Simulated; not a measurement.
# The antisite Zn_Se in ZnSe (F-43m) at charge −1

One charge state (−1) of a antisite in ZnSe (F-43m), run in a cell of 54 host atoms with 1 Se taken out and 1 Zn put in.

Method: plane-wave PAW DFT, r2SCAN and PBEsol; relaxation and single points of a defect supercell at fixed charge in a uniform background.

### Step 1. Set-up

The cell holds 54 atoms: 28 Zn and 26 Se. Cell: a = 12.017 Å, b = 12.017 Å, c = 12.017 Å, α = 60.0°, β = 60.0°, γ = 60.0°. It derives from ZnSe (space group F-43m). Nearest the centre at fractional (0.417, 0.417, 0.417): Zn28 at 0.00 Å, Zn45 at 2.45 Å, Zn33 at 2.45 Å, Zn29 at 2.45 Å, Zn27 at 2.45 Å, Se46 at 4.01 Å, Se34 at 4.01 Å, Se30 at 4.01 Å. The cell carries charge −1.

Structure file:

```xyz
54
Lattice="0.0000 8.4973 8.4973 8.4973 0.0000 8.4973 8.4973 8.4973 0.0000" Properties=species:S:1:pos:R:3 pbc="T T T"
Zn    0.0000    0.0000    0.0000
Se    1.4162    1.4162    1.4162
Zn    2.8324    2.8324    0.0000
Se    4.2487    4.2487    1.4162
Zn    5.6649    5.6649    0.0000
Se    7.0811    7.0811    1.4162
Zn    2.8324    0.0000    2.8324
Se    4.2487    1.4162    4.2487
Zn    5.6649    2.8324    2.8324
Se    7.0811    4.2487    4.2487
Zn    8.4973    5.6649    2.8324
Se    9.9135    7.0811    4.2487
Zn    5.6649    0.0000    5.6649
Se    7.0811    1.4162    7.0811
Zn    8.4973    2.8324    5.6649
Se    9.9135    4.2487    7.0811
Zn   11.3298    5.6649    5.6649
Se   12.7460    7.0811    7.0811
Zn    0.0000    2.8324    2.8324
Se    1.4162    4.2487    4.2487
Zn    2.8324    5.6649    2.8324
Se    4.2487    7.0811    4.2487
Zn    5.6649    8.4973    2.8324
Se    7.0811    9.9135    4.2487
Zn    2.8324    2.8324    5.6649
Se    4.2487    4.2487    7.0811
Zn    5.6649    5.6649    5.6649
Zn    7.0811    7.0811    7.0811
Zn    8.4973    8.4973    5.6649
Se    9.9135    9.9135    7.0811
Zn    5.6649    2.8324    8.4973
Se    7.0811    4.2487    9.9135
Zn    8.4973    5.6649    8.4973
Se    9.9135    7.0811    9.9135
Zn   11.3298    8.4973    8.4973
Se   12.7460    9.9135    9.9135
Zn    0.0000    5.6649    5.6649
Se    1.4162    7.0811    7.0811
Zn    2.8324    8.4973    5.6649
Se    4.2487    9.9135    7.0811
Zn    5.6649   11.3298    5.6649
Se    7.0811   12.7460    7.0811
Zn    2.8324    5.6649    8.4973
Se    4.2487    7.0811    9.9135
Zn    5.6649    8.4973    8.4973
Se    7.0811    9.9135    9.9135
Zn    8.4973   11.3298    8.4973
Se    9.9135   12.7460    9.9135
Zn    5.6649    5.6649   11.3298
Se    7.0811    7.0811   12.7460
Zn    8.4973    8.4973   11.3298
Se    9.9135    9.9135   12.7460
Zn   11.3298   11.3298   11.3298
Se   12.7460   12.7460   12.7460
```

The host's dielectric constants go in as inputs: 7.48 for the electrons alone, 10.54 with the ions, computed on the host (DFPT, PBEsol, on the r2SCAN cell), and a cell off the functional's own equilibrium shifts the ionic part.

The cell's shortest repeat is 12.0 Å.

The total moment is held at 1 μB.

### Step 2. Relaxing the atoms, r2SCAN

Each atom starts 0.05 Å or so off its site in a random direction: a symmetric start keeps its symmetry, and would miss off-centre moves and Jahn–Teller distortions. Forces are taken at one point at (¼, ¼, ¼). The cell holds 1 electron more than the neutral one, with a uniform background that keeps it neutral on the whole. The electron count is odd, so at least one spin is unpaired; this run locks the moment at 1 μB.

File qm1_M1.relax/input.yaml:

```yaml
crystal:
  lattice:
    - [0.0, 2.8324425, 2.8324425]
    - [2.8324425, 0.0, 2.8324425]
    - [2.8324425, 2.8324425, 0.0]
  atoms:
    - { symbol: Zn, position: [0.0, 0.0, 0.0] }
    - { symbol: Se, position: [0.25, 0.25, 0.25] }
  supercell: [3, 3, 3]
  defects: [{ substitution: { at: 27, symbol: Zn } }]
total_charge: -1
basis:
  ecutwfc: 500
  xc_grid: 2
hamiltonian:
  xc: r2scan
  pseudopotentials: { kind: paw, paw: { folder: soft_1 } }
kpoints:
  mp_grid: { grid: [1, 1, 1], shift: [0.25, 0.25, 0.25] }
magnetization:
  spin_polarized: true
  initial_magnetization: 1
  spin_locking: { lock_magnetization: hard }
scf:
  occupations: { method: fixed }
  max_iter: 80
output:
  forces: true
  charged_corrections: { epsilon: 7.48, static_epsilon: 10.54 }
relax:
  f_tol: 0.02
  max_steps: 80
  random_displacement: { amplitude: 0.05, seed: 5299 }
checkpoint:
  write: "../qm1_M1.relax.run"
  compress: false
  write_wavefunctions: true
  write_every: 100000
```

The run is started by

```
dft run input.yaml --threads 5 --pin off --max-ram 37683MiB --backend cuda --events-out ev --progress --plain --runs-dir out
```

Numbers of over 12 decimals in the logs are rounded to 6 here.

Log:

```text
[... repeated set-up lines and file paths are left out, and long positions are rounded to six places ...]
Warning: This run holds its total moment fixed (magnetization.spin_locking.lock_magnetization: hard) and mixes its density by anderson or broyden (scf.mixing.algorithm, typed or taken by auto). [...]
Engine: dft, x86_64-unknown-linux-gnu
Pseudopotentials: kind: paw
Pseudopotential: Zn, paw, valence charge 12, recommended cutoff 500 eV (meta_gga), soft_1/Zn.paw
Pseudopotential: Se, paw, valence charge 16, recommended cutoff 500 eV (meta_gga), soft_1/Se.paw
Functional definition: r2SCAN
  parameter k0 = 0.174
  parameter k1 = 0.065
  parameter a1 = 4.9479
  exchange = r2scan_x(k0 = k0, k1 = k1, a1 = a1)
  correlation = r2scan_c
device memory: the entry about to start is reckoned to put 10.0 GiB on a device that reports 78.6 GiB free
GPU FFT provider: cuFFT
GPU libraries: cuBLAS 13.8.2, cuFFT 12.4.0, cuSOLVER 12.3.4
Crystal: 54 atoms, lattice volume = 1227.092 Å³
Basis set: ecut = 500 eV, 30923 PW (Γ), exchange–correlation on 180×180×180 points (8 copies of the dense FFT grid, shifted against one another)
Bands: 453, of which v1, the nominal top of the filled ones, is band 377 counted from 1 (376 counted from 0)
Symmetry: 1 space group operations
k-points: 1
Non-local potential: Zn, projectors of the file, l = 0: 2, l = 1: 2, l = 2: 3, l = 3: 1
Non-local potential: Se, projectors of the file, l = 0: 2, l = 1: 2, l = 2: 3, l = 3: 1
PAW form: soft (Blöchl's): semilocal exchange-correlation on the pseudo side does not see the compensation charge
PAW frozen core: Zn, regenerated for the run's functional (the file was generated under x = pbe(κ = 0.804, μ = 0.219515), c = pbe(β = 0.066725))
PAW frozen core: Se, regenerated for the run's functional (the file was generated under x = pbe(κ = 0.804, μ = 0.219515), c = pbe(β = 0.066725))
PAW one-centre angular grid: Zn, 590 points (default); XC on 160 Gauss nodes
PAW one-centre angular grid: Se, 590 points (default); XC on 160 Gauss nodes
Initial density: superposition of atomic densities (chi_scale 0.1, normalization cell, long waves kept (reshape's long-wave potential 0.36 eV rms))
Starting moments: Σ|m| = 1 μB on 54 of 54 sites
Initial wavefunctions: pseudopotential atomic-orbital guess
GPU buffer pool allocated for 729000 grid points (all kernels)
GPU transforms: local potential and band sums: pruned to the plane-wave sphere, on 90×90×90
Functional: x = r2scan, c = r2scan; τ floored in thin density (d = 2e-4 eV/Å³)
SCF iter   1: F=—  HF=-235591.921697 eV  |F-HF|=—  |Δ(HF+E_count)|=         —  Δρ=3.50e-2 (↑3.44e-2 ↓3.50e-2)  dr2=5.52e1  dr2_τ=4.48e-2  dr2_m=5.76e-2  M=1.000 μB ∫|m|=1.022 μB  β_m=1.20  ethr=3.10e-3  ⟨swp⟩=5.0  Hψ=3030  notcnv=0  defer=146
preconditioner: auto → Resta (q_TF=auto, 2.515 Å⁻¹)  ε∞=4.4  [insulator: Δε(μ)=0.083 eV  Ē_g=12.721 eV  n_scr=330 (ndim 8)  ℏωp=23.5 eV  f_vac=0.056  ε∞_Penn≈4.4]
spin=Collinear: Resta preconditioning applied to the charge; magnetization (m = ρ↑ − ρ↓) channel mixes plain (no charge-response kernel on spin).
SCF iter   2: F=—  HF=-235583.288699 eV  |F-HF|=—  |Δ(HF+E_count)|=    8.63e0  Δρ=1.87e-2 (↑1.87e-2 ↓1.86e-2)  dr2=1.72e1  dr2_τ=1.58e-2  dr2_m=5.15e-3  M=1.000 μB ∫|m|=1.199 μB  β_m=1.20  ethr=3.10e-3  ⟨swp⟩=3.0  Hψ=1456  notcnv=0  defer=147  κ⁻¹=1.0e0(r=1)
SCF iter   3: F=—  HF=-235580.155049 eV  |F-HF|=—  |Δ(HF+E_count)|=    3.13e0  Δρ=6.69e-3 (↑6.69e-3 ↓6.50e-3)  dr2=1.92e0  dr2_τ=3.18e-3  dr2_m=5.15e-3  M=1.000 μB ∫|m|=1.519 μB  β_m=1.20  ethr=2.29e-3  ⟨swp⟩=3.0  Hψ=1320  notcnv=0  defer=145  κ⁻¹=1.2e-2(r=2)
SCF iter   4: F=—  HF=-235579.937914 eV  |F-HF|=—  |Δ(HF+E_count)|=   2.17e-1  Δρ=2.52e-3 (↑2.30e-3 ↓2.52e-3)  dr2=3.77e-1  dr2_τ=5.76e-4  dr2_m=6.18e-3  M=1.000 μB ∫|m|=1.922 μB  β_m=1.20  ethr=2.55e-4  ⟨swp⟩=3.0  Hψ=1461  notcnv=0  defer=147  κ⁻¹=4.9e-3(r=3)
SCF iter   5: F=—  HF=-235580.002740 eV  |F-HF|=—  |Δ(HF+E_count)|=   6.48e-2  Δρ=1.83e-3 (↑1.79e-3 ↓1.83e-3)  dr2=2.18e-1  dr2_τ=3.00e-4  dr2_m=9.02e-4  M=1.000 μB ∫|m|=2.089 μB  β_m=1.20  ethr=5.01e-5  ⟨swp⟩=3.0  Hψ=960  notcnv=0  defer=149  κ⁻¹=1.8e-3(r=4)
SCF iter   6: F=—  HF=-235580.036718 eV  |F-HF|=—  |Δ(HF+E_count)|=   3.40e-2  Δρ=1.02e-3 (↑9.98e-4 ↓1.02e-3)  dr2=6.05e-2  dr2_τ=1.09e-4  dr2_m=7.84e-4  M=1.000 μB ∫|m|=2.262 μB  β_m=1.20  ethr=2.89e-5  ⟨swp⟩=3.5  Hψ=1260  notcnv=0  defer=149  κ⁻¹=4.3e-4(r=5)
SCF iter   7: F=—  HF=-235580.039791 eV  |F-HF|=—  |Δ(HF+E_count)|=   3.07e-3  Δρ=5.39e-4 (↑4.57e-4 ↓5.39e-4)  dr2=1.13e-2  dr2_τ=2.80e-5  dr2_m=2.79e-4  M=1.000 μB ∫|m|=2.150 μB  β_m=1.20  ethr=8.04e-6  ⟨swp⟩=3.0  Hψ=1229  notcnv=0  defer=149  κ⁻¹=1.4e-4(r=6)
SCF iter   8: F=—  HF=-235580.041745 eV  |F-HF|=—  |Δ(HF+E_count)|=   1.95e-3  Δρ=3.02e-4 (↑3.02e-4 ↓3.01e-4)  dr2=4.44e-3  dr2_τ=1.00e-5  dr2_m=2.39e-5  M=1.000 μB ∫|m|=2.115 μB  β_m=1.20  ethr=1.50e-6  ⟨swp⟩=3.0  Hψ=1013  notcnv=0  defer=149  κ⁻¹=3.6e-5(r=7)
SCF iter   9: F=—  HF=-235580.042955 eV  |F-HF|=—  |Δ(HF+E_count)|=   1.21e-3  Δρ=1.43e-4 (↑1.43e-4 ↓1.40e-4)  dr2=7.57e-4  dr2_τ=2.45e-6  dr2_m=2.37e-5  M=1.000 μB ∫|m|=2.110 μB  β_m=1.20  ethr=5.89e-7  ⟨swp⟩=3.0  Hψ=1221  notcnv=0  defer=149  κ⁻¹=1.3e-5(r=8)
SCF iter  10: F=—  HF=-235580.043599 eV  |F-HF|=—  |Δ(HF+E_count)|=   6.44e-4  Δρ=1.01e-4 (↑1.00e-4 ↓1.01e-4)  dr2=4.10e-4  dr2_τ=8.51e-7  dr2_m=3.61e-6  M=1.000 μB ∫|m|=2.115 μB  β_m=1.20  ethr=1.00e-7  ⟨swp⟩=2.5  Hψ=1206  notcnv=0  defer=149  κ⁻¹=7.2e-6(r=8)
SCF iter  11: F=—  HF=-235580.043762 eV  |F-HF|=—  |Δ(HF+E_count)|=   1.64e-4  Δρ=5.77e-5 (↑5.31e-5 ↓5.77e-5)  dr2=1.35e-4  dr2_τ=2.35e-7  dr2_m=6.42e-7  M=1.000 μB ∫|m|=2.120 μB  β_m=1.20  ethr=5.44e-8  ⟨swp⟩=2.5  Hψ=1119  notcnv=0  defer=149  κ⁻¹=1.2e-5(r=8)
SCF iter  12: F=—  HF=-235580.043725 eV  |F-HF|=—  |Δ(HF+E_count)|=   3.73e-5  Δρ=2.05e-5 (↑2.05e-5 ↓1.90e-5)  dr2=2.37e-5  dr2_τ=4.55e-8  dr2_m=2.20e-7  M=1.000 μB ∫|m|=2.122 μB  β_m=1.20  ethr=1.79e-8  ⟨swp⟩=3.0  Hψ=1125  notcnv=0  defer=149  κ⁻¹=4.2e-5(r=8)
SCF iter  13: F=—  HF=-235580.043729 eV  |F-HF|=—  |Δ(HF+E_count)|=   3.78e-6  Δρ=1.11e-5 (↑1.11e-5 ↓1.07e-5)  dr2=3.67e-6  dr2_τ=1.52e-8  dr2_m=1.12e-7  M=1.000 μB ∫|m|=2.120 μB  β_m=1.20  ethr=1.33e-9  ⟨swp⟩=4.0  Hψ=2739  notcnv=0  κ⁻¹=2.2e-5(r=8)
SCF iter  14: F=-235580.043734 eV  HF=-235580.043732 eV  |F-HF|=2.18e-6  |Δ(HF+E_count)|=   3.12e-6  Δρ=7.73e-6 (↑7.55e-6 ↓7.73e-6)  dr2=1.34e-6  dr2_τ=4.09e-9  dr2_m=1.14e-8  M=1.000 μB ∫|m|=2.120 μB  ethr=4.87e-10  ⟨swp⟩=3.5  Hψ=2109  notcnv=0
SCF 1 converged in 14 iterations: F = -235580.043734 eV  dr2 = 1.34e-6
[...]
relax step   9: F+E_penalty+E_count = -235581.08710972 eV  Δ(F+E_penalty+E_count) = -5.676e-2 eV  max|allowed force component| = 1.777e-1 eV/Å  Δτ_max = 0.1948 Å  (7 SCF iters, dr2 threshold 1.00e-4 eV, accepted)
relax step  10: F+E_penalty+E_count = -235581.08054814 eV  Δ(F+E_penalty+E_count) = +6.562e-3 eV  max|allowed force component| = 1.918e-1 eV/Å  Δτ_max = 0.2000 Å  (10 SCF iters, dr2 threshold 9.78e-6 eV, rejected (line search))
relax step  11: F+E_penalty+E_count = -235581.10894936 eV  Δ(F+E_penalty+E_count) = -2.184e-2 eV  max|allowed force component| = 3.787e-2 eV/Å  Δτ_max = 0.0957 Å  (12 SCF iters, accepted)
relax step  12: F+E_penalty+E_count = -235581.11443778 eV  Δ(F+E_penalty+E_count) = -5.488e-3 eV  max|allowed force component| = 3.010e-2 eV/Å  Δτ_max = 0.1000 Å  (12 SCF iters, accepted)
relax step  13: F+E_penalty+E_count = -235581.11523738 eV  Δ(F+E_penalty+E_count) = -7.996e-4 eV  max|allowed force component| = 2.627e-2 eV/Å  Δτ_max = 0.0855 Å  (11 SCF iters, accepted)
relax step  14: F+E_penalty+E_count = -235581.11640439 eV  Δ(F+E_penalty+E_count) = -1.167e-3 eV  max|allowed force component| = 2.436e-2 eV/Å  Δτ_max = 0.0404 Å  (9 SCF iters, dr2 threshold 4.36e-7 eV, accepted)
relax step  15: F+E_penalty+E_count = -235581.11650449 eV  Δ(F+E_penalty+E_count) = -1.001e-4 eV  max|allowed force component| = 1.925e-2 eV/Å  Δτ_max = 0.0130 Å  (8 SCF iters, dr2 threshold 4.52e-7 eV, accepted)
iter 1 solved again at ethr=1.09e-11 eV; its pass at ethr=3.10e-3 eV (dr2=8.18e-8 eV) is discarded
SCF iter   1: F=—  HF=-235581.116504 eV  |F-HF|=—  |Δ(HF+E_count)|=         —  Δρ=1.56e-6 (↑1.39e-6 ↓1.56e-6)  dr2=8.15e-8  dr2_τ=2.19e-10  dr2_m=7.27e-10  M=1.000 μB ∫|m|=1.136 μB  β_m=1.20  ethr=1.09e-11  ⟨swp⟩=2.0  Hψ=2853  notcnv=0  defer=144
SCF iter   2: F=-235581.116505 eV  HF=-235581.116504 eV  |F-HF|=3.47e-8  |Δ(HF+E_count)|=   3.36e-8  Δρ=1.17e-6 (↑1.17e-6 ↓1.14e-6)  dr2=5.26e-8  dr2_τ=9.86e-11  dr2_m=5.07e-11  M=1.000 μB ∫|m|=1.136 μB  ethr=1.08e-11  ⟨swp⟩=3.0  Hψ=2193  notcnv=0
SCF 16 converged in 2 iterations: F = -235581.116505 eV  dr2 = 5.26e-8
relax step  16: F+E_penalty+E_count = -235581.11650450 eV  Δ(F+E_penalty+E_count) = -1.077e-8 eV  max|allowed force component| = 1.931e-2 eV/Å  Δτ_max = 0.0000 Å  (2 SCF iters, accepted)
NSCF: frozen V_eff on 1 k-points
the band table was solved once a step of the walk had ended and its energy, with any forces and stress, was formed, with the checks that follow a solve (3946 applications of the Hamiltonian). They found nothing against the state; [...]
iter 1 solved again at ethr=7.02e-12 eV; its pass at ethr=3.10e-3 eV (dr2=5.28e-8 eV) is discarded
SCF iter   1: F=—  HF=-235581.116504 eV  |F-HF|=—  |Δ(HF+E_count)|=         —  Δρ=1.17e-6 (↑1.17e-6 ↓1.14e-6)  dr2=5.25e-8  dr2_τ=9.88e-11  dr2_m=5.12e-11  M=1.000 μB ∫|m|=1.136 μB  β_m=1.20  ethr=7.02e-12  ⟨swp⟩=2.0  Hψ=3005  notcnv=0
SCF iter   2: F=-235581.116505 eV  HF=-235581.116504 eV  |F-HF|=2.06e-8  |Δ(HF+E_count)|=   1.86e-8  Δρ=9.16e-7 (↑9.09e-7 ↓9.16e-7)  dr2=3.46e-8  dr2_τ=6.26e-11  dr2_m=5.14e-12  M=1.000 μB ∫|m|=1.136 μB  ethr=6.98e-12  ⟨swp⟩=2.5  Hψ=1668  notcnv=0
SCF 17 converged in 2 iterations: F = -235581.116505 eV  dr2 = 3.46e-8
NSCF: frozen V_eff on 1 k-points
the band table was solved once a step of the walk had ended and its energy, with any forces and stress, was formed, with the checks that follow a solve (3169 applications of the Hamiltonian). They found nothing against the state; [...]
SCF converged after 2 iterations
Stability not checked: this state was not tested for a lower state beside it, because the mixer in use, unlike msr1, does not test its closes by its own steps (another_mixer; see scf.mixing.algorithm and scf.lower_state_search)
Magnetization: 1.0000 μB (377.0000 up, 376.0000 down)
Absolute magnetization: 1.1565 μB (∫|ρ↑−ρ↓|, with the PAW one-centre terms)
Spin contamination: 0.0062 ħ² per cell (⟨S²⟩ above its minimum at these occupations)
Per-site moments (μB) at R_I (Å): [(0.000138236, 1.007688), (-0.000152269, 1.007688), (-0.000230326, 1.013246), [... 51 left out ...]
Free energy (F): -235581.116505 eV
Harris-Foulkes:  -235581.116504 eV  (|F-HF|=2.06e-8)
Internal energy: -235581.116505 eV  (E = F + TS)
E sigma→0 (E₀):  -235581.116505 eV
Fermi energy:    7.705831 (↑ 7.705831, ↓ 7.223559) eV
--- Per-component energies (eV) ---
  E_band       = -10557.706181
  E_kinetic    = 6999.628091
  E_local      = -130479.086405  (includes V_loc(G=0)·N_el)
  E_nonlocal   = 13932.677456
  E_hartree    = 60091.271689
  E_xc         = -4065.231616
  E_vxc        = -3973.207026  (∫ρ·V_xc dr)
  E_paw        = -109342.093877  (= ΣΔE_a)
  E_vpaw       = -17419.169289  (= ΣTr[D̂ρ^β])
  E_aug_tail   = 0.001918  (compensation charges beyond the density's cutoff)
  E_vtau       = 198.904731  (kinetic-family band-sum trace: ∫τ·v_τ [+ j·A + Jᵃ·Aᵃ] dr)
  E_ewald      = -72667.286728
  E_core_change = -50.997032  (= ΣΔE_core)
  E_smearing   = -0.000000  (= −TS)
  E_closure    = 0.000000  (closes the sum)
  E_deformation_potential = -12.183615  (in the stress; not in F)
  Σ components = -235581.116505   (vs F -235581.116505, Δ=0.00e0)
--- Forces (eV/Å), atoms counted from 1 ---
  atom   1  Zn     0.00069426     0.00115726    -0.00071530
  atom   2  Se     0.00071062     0.00868836    -0.00552362
  [... 23 atoms left out ...]
  atom  26  Se    -0.00085741     0.00032796     0.00189803
  atom  27  Zn    -0.00209209    -0.00258360     0.00100209
  atom  28  Zn    -0.00117115    -0.00064073    -0.00062366
  atom  29  Zn     0.00144528     0.00349405    -0.00063891
  atom  30  Se    -0.00128916     0.00254293     0.00171792
  [... 1 atom left out ...]
  atom  32  Se     0.00308843    -0.00495081    -0.00863900
  atom  33  Zn    -0.00417112     0.00358269     0.00507251
  atom  34  Se     0.00941929    -0.00102955    -0.00391544
  [... 10 atoms left out ...]
  atom  45  Zn    -0.00273714     0.00496654    -0.00509787
  atom  46  Se     0.00009509     0.00506191    -0.00261099
  [... 8 atoms left out ...]
  max |Σ_I F_I| component: 1.76e-4 eV/Å
--- Charged-cell corrections in eV (Makov–Payne, q = -1.000 e, ε = 10.540) ---
  F (periodic)     = -235581.116505  (uncorrected; the corrections below are reported, never added to it)
  E_corr1          = +0.184287  (monopole, q²α_M/2εL)
  F Makov-Payne    = -235580.932217  (F + E_corr1; no measured alignment; for a localised charge, not one spread in a band: unchecked)
  no potential alignment in this run, which stands beside a crystal: run the host's input off dft write-host-input, and read the two finished runs by dft place-levels (neither reads a slab, a wire or a sheet, whose cell leaves a vacuum)
--- Band table (eV) ---
  k-point 0 ↑: bands = ["-41.4262", "-41.4211", "-41.4182", "-41.4172", [... 445 left out ...] "14.2477", "14.2930", "14.3553", "14.3943"]
  k-point 0 ↓: bands = ["-41.4261", "-41.4210", "-41.4182", "-41.4172", [... 445 left out ...] "14.2573", "14.3027", "14.3701", "14.4059"]
--- Relaxed structure (16 steps of the walk, 15 accepted, 0 SCFs on fresh bases) ---
  F+E_penalty+E_count = -235581.11650450 eV   max|allowed force component| = 1.931e-2 eV/Å
  atoms:
    - { symbol: Zn, position: [-0.002321, -0.001230, 0.002482] }
    - { symbol: Se, position: [0.078270, 0.080409, 0.089192] }
    [... 23 atoms left out ...]
    - { symbol: Se, position: [0.412888, 0.410835, 0.087906] }
    - { symbol: Zn, position: [0.325330, 0.324845, 0.344802] }
    - { symbol: Zn, position: [0.411715, 0.390457, 0.429045] }
    - { symbol: Zn, position: [0.325672, 0.326001, 0.671130] }
    - { symbol: Se, position: [0.413654, 0.411937, 0.750542] }
    [... 1 atom left out ...]
    - { symbol: Se, position: [0.421369, 0.743901, 0.081684] }
    - { symbol: Zn, position: [0.445634, 0.611215, 0.308868] }
    - { symbol: Se, position: [0.422347, 0.747481, 0.419149] }
    [... 10 atoms left out ...]
    - { symbol: Zn, position: [0.649060, 0.390418, 0.316030] }
    - { symbol: Se, position: [0.755766, 0.423528, 0.418515] }
    [... 8 atoms left out ...]
```

Elapsed: 34 s, on 1 × NVIDIA H100 80GB HBM3 with 5 threads of AMD EPYC 7R13 (Zen 3), shared host; peak memory 3.3 GiB; 63 s of CPU time.

Relaxation path:

| step | energy less that of the first step (eV) | largest force component (eV/Å) |
| --- | --- | --- |
| 1 | 0.0000 | 0.6808 |
| 2 | -0.5632 | 0.3514 |
| 3 | -0.6914 | 0.7127 |
| 4 | -0.7615 | 0.1788 |
| 5 | -0.7854 | 0.1730 |
| 6 | -0.8100 | 0.1748 |
| 7 | -0.8918 | 0.3072 |
| 8 | -0.9866 | 0.3193 |
| 9 | -1.0434 | 0.1777 |
| 10 | -1.0368 | 0.1918 |
| 11 | -1.0652 | 0.0379 |
| 12 | -1.0707 | 0.0301 |
| 13 | -1.0715 | 0.0263 |
| 14 | -1.0727 | 0.0244 |
| 15 | -1.0728 | 0.0192 |
| 16 | -1.0728 | 0.0193 |

Relaxation step 10 was tried and not accepted.

The atoms that moved most (Å, from the sites as typed, ahead of the random displacement, the mean shift of all atoms taken out):

| atom | dx | dy | dz | length |
| --- | --- | --- | --- | --- |
| Zn33 | -0.680 | 0.744 | 0.487 | 1.120 |
| Zn45 | 0.337 | -0.299 | 0.340 | 0.564 |
| Se40 | 0.221 | -0.211 | 0.105 | 0.323 |
| Zn28 | -0.119 | 0.061 | -0.261 | 0.293 |
| Zn51 | 0.093 | 0.078 | 0.112 | 0.166 |
| Zn3 | 0.049 | -0.039 | -0.149 | 0.162 |
| Se16 | -0.064 | 0.080 | 0.112 | 0.152 |
| Se46 | 0.073 | 0.062 | 0.111 | 0.147 |

The largest force component ends at 0.0193 eV/Å, within the tolerance of 0.02 eV/Å. The energy fell by 1.07 eV, counted from the randomly displaced start.

Neighbours of Zn28 at the end:

| atom | distance (Å) |
| --- | --- |
| Zn27 | 2.322 |
| Zn29 | 2.382 |
| Zn33 | 2.439 |
| Zn45 | 2.471 |
| Se40 | 3.593 |
| Se22 | 3.865 |
| Se24 | 3.894 |
| Se10 | 3.940 |
| Se12 | 3.973 |
| Se26 | 3.976 |

(Part 1 of 2 ends here.)

[Logs are printed without paths, hosts, clocks, repeated set-up lines and the standing remarks that a program may print on its own settings, such as how far it seeks lower states.]

[Hosts, paths, dates, database ids (printed as entryN), source tags and the programs' standing remarks are cut or masked in the printed files.]

[A defect's name tells the site on which it was built; relaxed atoms can leave that site.]

[For some hosts the program warned that the k-mesh of the response run may be too coarse for force constants and the static dielectric constant; such warnings are not shown here.]
